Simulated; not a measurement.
# H_i (bond centre, by S) (0) in a 54-atom cell of MgS (Fm-3m), part 2 of 2

How does the lattice of MgS (Fm-3m) respond to H_i (bond centre, by S) at charge 0, and which states lie at the filling edge? The model is a cell of 54 host atoms with 1 H put in.

Plane-wave PAW DFT, PBEsol; relaxation and single points of a defect supercell.

So far: The structure; Relaxation, PBEsol.

**3. Single point**

Level of this step: plane-wave PAW DFT, PBEsol; single point of a neutral defect supercell on the structure relaxed with PBEsol.

Defect states can disperse in a cell of this size, so the energy is taken again at a 2×2×2 shifted mesh, on the relaxed structure. This run also reports how far each state near the gap is spread, and the spin density at the nuclei.

The sampling is now a 2×2×2 shifted mesh.

File q0_M1.point/input.yaml:

```yaml
crystal:
  checkpoint: "../q0_M1.relax.run"
  host: checkpoint
basis:
  ecutwfc: 420
  xc_grid: 2
hamiltonian:
  xc: pbesol
kpoints:
  mp_grid: { grid: [2, 2, 2], shift: [0.5, 0.5, 0.5] }
magnetization:
  spin_polarized: true
  initial_magnetization: 1
  spin_locking: { lock_magnetization: hard }
scf:
  occupations: { method: fermi_dirac, width: 0.01 }
  max_iter: 100
output:
  forces: true
  eigenvalues: true
  charged_corrections:
    epsilon: 5.53
    static_epsilon: 14.81
    defect_position: [0.416667, 0.583333, 0.583333]
  eigenstates: { localisation: true }
  populations: true
  efg: {}
  band_densities: [{ bands: [v1, v1] }, { bands: [c1, c1] }]
  write_density: true
  write_potential: true
  volumetric_format: npy
checkpoint:
  read: "../q0_M1.relax.run"
  write: "../q0_M1.point.run"
  compress: false
  write_wavefunctions: false
  write_every: 100000
```

On the command line:

```bash
$ dft run input.yaml --threads 4 --pin off --max-ram 7536MiB --backend cpu --events-out ev --progress --plain --runs-dir out
```

Numbers of over 12 decimals in the logs are rounded to 6 here.

The log of the run:

```text
[...]
crystal.checkpoint: the structure is that of <dir>, a `relax` run, at its step 16: its result, under pbesol at a charge of 0 e; 55 atoms read, 0 with a starting moment; crystal.structure_sha256 for this input is
[...]
Crystal: 55 atoms, lattice volume = 939.229 Å³
Basis set: ecut = 420 eV, 18197 PW (Γ), exchange–correlation on 150×150×150 points (8 copies of the dense FFT grid, shifted against one another)
Bands: 272, of which v1, the nominal top of the filled ones, is band 217 counted from 1 (216 counted from 0)
Symmetry: 1 space group operations
[...]
k-points: 4 of 8 (time reversal used)
[...]
Starting moments: Σ|m| = 1 μB on 55 of 55 sites; this step starts from the density that it was given
[...]
SCF iter   7: F=-75610.854951 eV  HF=-75610.854951 eV  |F-HF|=7.13e-10  |Δ(HF+E_count)|=   3.78e-9  Δρ=2.58e-7 (↑2.51e-7 ↓2.58e-7)  dr2=2.24e-9  dr2_m=3.18e-11  M=1.000 μB ∫|m|=1.052 μB  ethr=1.55e-11  ⟨swp⟩=6.6  Hψ=10075  notcnv=0
SCF 1 converged in 7 iterations: F = -75610.854951 eV  dr2 = 2.24e-9
[...]
SCF converged after 7 iterations
Stability checked in part: among states of this total moment the steps that led to this state did not find it unstable. No probe was made; neither looks for a lower state of another moment (fixed_total_moment; see scf.lower_state_search)
Magnetization: 1.0000 μB (217.0000 up, 216.0000 down)
Absolute magnetization: 1.0513 μB (∫|ρ↑−ρ↓|, with the PAW one-centre terms)
[...]
Per-site moments (μB) at R_I (Å): [(0.000240956, 1.067834), (0.00764469, 1.065646), (0.00328805, 1.056927), [... 52 left out ...]
Free energy (F): -75610.854951 eV
[...]
Internal energy: -75610.854951 eV  (E = F + TS)
E sigma→0 (E₀):  -75610.854951 eV
Fermi energy:    8.355667 (↑ 8.769646, ↓ 7.562439) eV
[...]
--- Forces (eV/Å), atoms counted from 1 ---
  atom   1  Mg    -0.00645897     0.00228576     0.00241030
  atom   2  S     -0.02000957    -0.00013847    -0.00052033
  [... 13 atoms left out ...]
  atom  16  S      0.07710151    -0.05291616     0.07736976
  [... 11 atoms left out ...]
  atom  28  S     -0.05093397     0.07192508     0.07199337
  atom  29  Mg     0.01587592    -0.03282388     0.01893151
  atom  30  S      0.00479976     0.00995788     0.00286363
  [... 2 atoms left out ...]
  atom  33  Mg     0.01480069     0.01874953    -0.03263642
  atom  34  S      0.00438990     0.00263238     0.00963246
  atom  35  Mg    -0.01494704    -0.01320185    -0.01334899
  [... 11 atoms left out ...]
  atom  47  Mg     0.01646815    -0.00455063     0.00510771
  [... 3 atoms left out ...]
  atom  51  Mg     0.01615780     0.00516032    -0.00470089
  [... 3 atoms left out ...]
  atom  55  H     -0.04584483    -0.04307990    -0.04429989
  max |Σ_I F_I| component: 1.72e-6 eV/Å
--- PAW observables at the nuclei: V_zz in 10²¹ V/m², potentials from the cell's mean, atoms counted from 1 ---
  [... 30 lines on atoms farther from the defect left out ...]
  atom  16  S  V_zz =    +1.549544   η = 0.0549   by run symmetry: allowed
            electrostatic potential = -1633.366513 V   contact ρ = 19698.070204 e/Å³   contact ρ_s (e/Å³): all electrons +0.828725, valence +0.845217
  [... 22 lines on atoms farther from the defect left out ...]
  atom  28  S  V_zz =    +1.541058   η = 0.0553   by run symmetry: allowed
[...]
atom  29  Mg V_zz =    -0.048917   η = 0.5333   by run symmetry: allowed
[...]
atom  30  S  V_zz =    +0.188145   η = 0.2395   by run symmetry: allowed
[...]
atom  33  Mg V_zz =    -0.049259   η = 0.5215   by run symmetry: allowed
[...]
atom  34  S  V_zz =    +0.188782   η = 0.2366   by run symmetry: allowed
[...]
atom  35  Mg V_zz =    -0.145382   η = 0.0164   by run symmetry: allowed
[...]
atom  47  Mg V_zz =    -0.067611   η = 0.4406   by run symmetry: allowed
[...]
atom  51  Mg V_zz =    -0.067765   η = 0.4394   by run symmetry: allowed
[...]
atom  55  H  V_zz =    +0.101730   η = 0.0085   by run symmetry: allowed
[...]
--- Band table (eV; the first three rows and the last of 8) ---
[...]
[... further k-points left out ...]
--- Löwdin populations: 55 sites ---
  site symbol       q [e]    m [muB]
     0     Mg      8.5615     0.0006
     1      S      7.2814     0.0070
  [... 13 atoms left out ...]
    15      S      7.2152     0.0861
  [... 11 atoms left out ...]
    27      S      7.2155     0.0858
    28     Mg      8.5513     0.0012
    29      S      7.2807    -0.0001
  [... 2 atoms left out ...]
    32     Mg      8.5513     0.0011
    33      S      7.2807    -0.0001
    34     Mg      8.5464    -0.0011
  [... 11 atoms left out ...]
    46     Mg      8.5611     0.0013
  [... 3 atoms left out ...]
    50     Mg      8.5611     0.0013
  [... 3 atoms left out ...]
    54      H      1.2884     0.5500
  spilling = 0.009769 (of n_electrons = 433.000000)
--- Band densities, each state counted as filled ---
  window                                       electrons  max residual (eV)  cut levels
  bands: [v1, v1]                    1.000000 + 1.000000             2.2e-4           0
  bands: [c1, c1]                    1.000000 + 1.000000             1.7e-4           1
```

Run time: 3.5 min. Hardware: 4 threads of Arm Neoverse V1, shared host; peak memory 4.9 GiB.

The column dr2 measures how far the density is from self-consistency, as an energy; F and HF (Harris–Foulkes) agree once it is small.

Under PBEsol at a 2×2×2 shifted mesh the largest force component on this structure is 0.08 eV/Å.

From eigenstates.tsv, first k-point; energies on the run's zero. The participation number counts the atoms that a state is spread over, of 55; bands count from 0.

| spin | band | energy (eV) | occupation | participation | largest share on | share |
| --- | --- | --- | --- | --- | --- | --- |
| down | 210 | 6.016 | 1.00 | 30.4 | S36 | 0.06 |
| down | 211 | 6.026 | 1.00 | 29.4 | S22 | 0.05 |
| down | 212 | 6.162 | 1.00 | 34.4 | S4 | 0.04 |
| down | 213 | 6.162 | 1.00 | 34.4 | S46 | 0.04 |
| down | 214 | 6.447 | 1.00 | 33.9 | S4 | 0.03 |
| down | 215 | 6.447 | 1.00 | 33.9 | S46 | 0.03 |
| down | 216 | 8.671 | 0.00 | 5.8 | H55 | 0.37 |
| down | 217 | 10.059 | 0.00 | 40.4 | Mg33 | 0.05 |
| down | 218 | 10.059 | 0.00 | 41.0 | Mg29 | 0.04 |
| down | 219 | 10.060 | 0.00 | 38.5 | Mg37 | 0.07 |
| down | 220 | 10.373 | 0.00 | 44.9 | Mg39 | 0.04 |
| up | 211 | 6.017 | 1.00 | 29.3 | S22 | 0.05 |
| up | 212 | 6.151 | 1.00 | 34.0 | S32 | 0.04 |
| up | 213 | 6.151 | 1.00 | 34.0 | S8 | 0.04 |
| up | 214 | 6.436 | 1.00 | 33.6 | S36 | 0.04 |
| up | 215 | 6.436 | 1.00 | 33.6 | S36 | 0.04 |
| up | 216 | 7.701 | 1.00 | 6.2 | H55 | 0.34 |
| up | 217 | 10.045 | 0.00 | 38.4 | Mg35 | 0.07 |
| up | 218 | 10.046 | 0.00 | 41.3 | Mg33 | 0.05 |
| up | 219 | 10.046 | 0.00 | 40.8 | Mg29 | 0.05 |
| up | 220 | 10.361 | 0.00 | 44.8 | Mg41 | 0.04 |
| up | 221 | 10.361 | 0.00 | 44.8 | Mg49 | 0.04 |

Under PBEsol at the first k-point of a 2×2×2 shifted mesh, the highest filled state is spin up, spread over 6 of 55 atoms, and the lowest empty one, 0.97 eV above it, is spin down, spread over 6 of 55 atoms.

Valence electrons by atom (Löwdin), nearest atoms first, with the excess over far atoms of the same element, which can also hold differences between inequivalent host sites (the log counts sites from 0):

| atom | distance from the centre (Å) | electrons | excess |
| --- | --- | --- | --- |
| Mg35 | 1.29 | 8.546 | -0.015 |
| S28 | 1.34 | 7.216 | -0.067 |
| H55 | 1.72 | 1.288 | - |
| Mg33 | 2.87 | 8.551 | -0.010 |
| Mg29 | 2.87 | 8.551 | -0.010 |
| S34 | 2.91 | 7.281 | -0.002 |
| S30 | 2.91 | 7.281 | -0.002 |
| Mg51 | 2.93 | 8.561 | 0.000 |

The largest moments in the atoms' spheres: H55 0.41, S16 0.06, S28 0.06, S12 0.06, S10 0.04, S40 0.01 μB.

Contact couplings A = (2/3) μ0 ge μB gN μN ρs / (2S h), for each element's most abundant magnetic isotope:

| atom | isotope | distance from the centre (Å) | contact spin density (e/Å³) | A (MHz) |
| --- | --- | --- | --- | --- |
| H55 | 1H | 1.72 | 1.39 | 921.6 |
| S16 | 33S | 2.93 | 0.829 | 42.2 |
| S12 | 33S | 2.93 | 0.825 | 42.0 |
| S28 | 33S | 1.34 | 0.824 | 42.0 |
| S10 | 33S | 3.91 | 0.449 | 22.8 |
| S2 | 33S | 5.93 | 0.0974 | 5.0 |
| S40 | 33S | 4.68 | 0.0974 | 5.0 |
| S44 | 33S | 4.68 | 0.0971 | 4.9 |
| S4 | 33S | 5.34 | 0.0571 | 2.9 |
| S46 | 33S | 3.91 | 0.0571 | 2.9 |

Spin density in the ac plane at fractional y = 0.583, through the centre, with atoms of H within 0.45 Å of it.

Ten even steps from '_' (0.00 e/Å³) to '@' (0.65 e/Å³), each cell a mean:
```
______________________________________________________________
______________________________________________________________
______________________________________________________________
______________________________________________________________
______________________________________________________________
______________________________________________________________
______________________________________________________________
______________________________________________________________
____________::--::____________________________________________
____________::##@@--__________________________________________
______________::++--..________________________________________
________________....__________________________________________
______________________________________________________________
______________________________________________________________
______________________________________________________________
______________________________________________________________
______________________________________________________________
______________________________________________________________
______________________________________________________________
______________________________________________________________
______________________________________________________________
______________________________________________________________
______________________________________________________________
______________________________________________________________
```
Columns run along a (11.0 Å), rows up along c (11.0 Å). Atoms in or near the plane, at fractional coordinates: H at (0.26, 0.59).

Electrostatic potential energy in the ac plane at fractional y = 0.583, through the centre, with atoms of H within 0.45 Å of it. With pseudopotentials it is smooth inside the atoms' cores, unlike the true potential.

Ten even steps from '0' (-9 eV) to '9' (11 eV), each cell a mean:
```
6556899998754578999976456899998
8777899999987788999998777899999
9876789999997678999999876799999
9862258999997314799999841268999
8873016888887400378888851026888
5676446776567742367655675336775
1257888875224677787631367777864
2136899886312578998751147899986
6446787567654578999975456899998
8777887104887788999998777899999
9876789624898778999999876799999
9863368988897524799999842268999
8862016888888500378888851026888
5676325776567752367655675326776
2257777875214677777631367777864
2136899986312578998751146899986
6446899998754578999975456899998
8777899999987789999998777899999
9876789999997678999999876799999
9862258999997314799999852268999
8862005888887400378888851026888
5676325776567742367655675336775
1257777875224677787631367777864
2136899986312578998741147899986
```
Columns run along a (11.0 Å; values clipped at the 3rd and 97th percentile), rows up along c (11.0 Å). Atoms in or near the plane, at fractional coordinates: H at (0.26, 0.59).

Valence density in the ac plane at fractional y = 0.583, through the centre, with atoms of H within 0.45 Å of it. It is the smooth field of the valence electrons, not physical close to the nuclei.

Ten even steps from '_' (0.0 e/Å³) to '@' (1.2 e/Å³), each cell a mean:
```
__....__________________..__________________..________________
__........______________......______________......____________
__..------..__________..::----::__________..::----::..________
__::==****==::________..--++**++--..______..::++****--..______
__..--++##**==::______..::++####++::..______::==**##**--..____
____..--++++==::..______..--++**++--..______..::==****==::..__
........::::::....__........::::--::..............::--::......
..::..____........__..::..______..________::::________________
__....____..::==--..____..__________________..________________
__......__..::##@@--..........______________......____________
__..----::....::++==::..::----::__________..::----::..________
__::==****==::..........::==**++--..______..::++****--..______
__..--**##**==::______..::==####++--..______::==**##**--..____
__..::--++**==::..______..::==**++--::______..::==****==::..__
........::--::::..__..........::--::..............::--::......
..::..______..______..::..______....______::::________..______
__....__________________..__________________..________________
__......________________......______________......____________
__..------..__________..::----::..________..::----::..________
__::==****==::________..--++**++--..______..::++****--..______
__..--**####==::______..::++####++::..______::==**##**--..____
____..--++**++--..______..--++**++--..______..::==++**==::..__
........::--::::............::::--::..............::--::......
..::..______..______..::..______....______::::________..______
```
Columns run along a (11.0 Å), rows up along c (11.0 Å). Atoms in or near the plane, at fractional coordinates: H at (0.26, 0.59).

From the caveats of place-levels on the PBEsol run of this state at a 2×2×2 shifted mesh, each cut to its opening words:

- charge 0 (1 μB): its alignment with the host at atomic sites is doubtful: the cell is too small to show whether the defect's potential has decayed: take a larger one

**4. Results**

```json
{"charge": "0", "total moment": "1.00 μB, locked in the input", "energy gained in the first finished relaxation of this state as set up": "3.49 eV, from the start as set up", "largest displacement from the places given at the start": "1.71 Å", "neighbours of H55": "Mg 2.13, S 2.27, S 2.27, S 2.27, Mg 2.27, Mg 2.27, Mg 2.27 Å", "highest filled state at the first k-point": "spin up, spread over 6 of 55 atoms", "lowest empty state at the first k-point": "0.97 eV above it, spin down, spread over 6 of 55 atoms", "largest moment in an atom's sphere": "0.41 μB on H55", "largest contact hyperfine coupling": "922 MHz (1H, H55)"}
```

What this shows: At charge 0 the cell relaxes by 3.49 eV from its start (a figure that depends in part on that start) in its first finished relaxation; after the last one (PBEsol) atoms stand up to 1.71 Å from the places given at the start; at the first k-point the highest filled state is spread over 6 of 55 atoms and the lowest empty one lies 0.97 eV above it. place-levels (PBEsol) holds charge 0 at 1 μB, and puts (+1/0) at 2.47 eV (no change of the lowest state) and (0/−1) at 1.92 eV (no change of the lowest state) above the valence top, with a gap of 2.73 eV. The energy fell by 3.490 eV from the randomly displaced start; against the sites as typed, H55 ends farthest off, by 1.71 Å, once the mean shift is taken out. H55 ends 1.72 Å from where it was put, so the defect's name tells the start alone. Keep in mind: PBEsol makes the gap too small and tends to spread out bound carriers.

[Logs are printed without paths, hosts, clocks, repeated set-up lines and the standing remarks that a program may print on its own settings, such as how far it seeks lower states.]

[Hosts, paths, dates, database ids (printed as entryN), source tags and the programs' standing remarks are cut or masked in the printed files.]

[A defect's name tells the site on which it was built; relaxed atoms can leave that site.]

[For some hosts the program warned that the k-mesh of the response run may be too coarse for force constants and the static dielectric constant; such warnings are not shown here.]
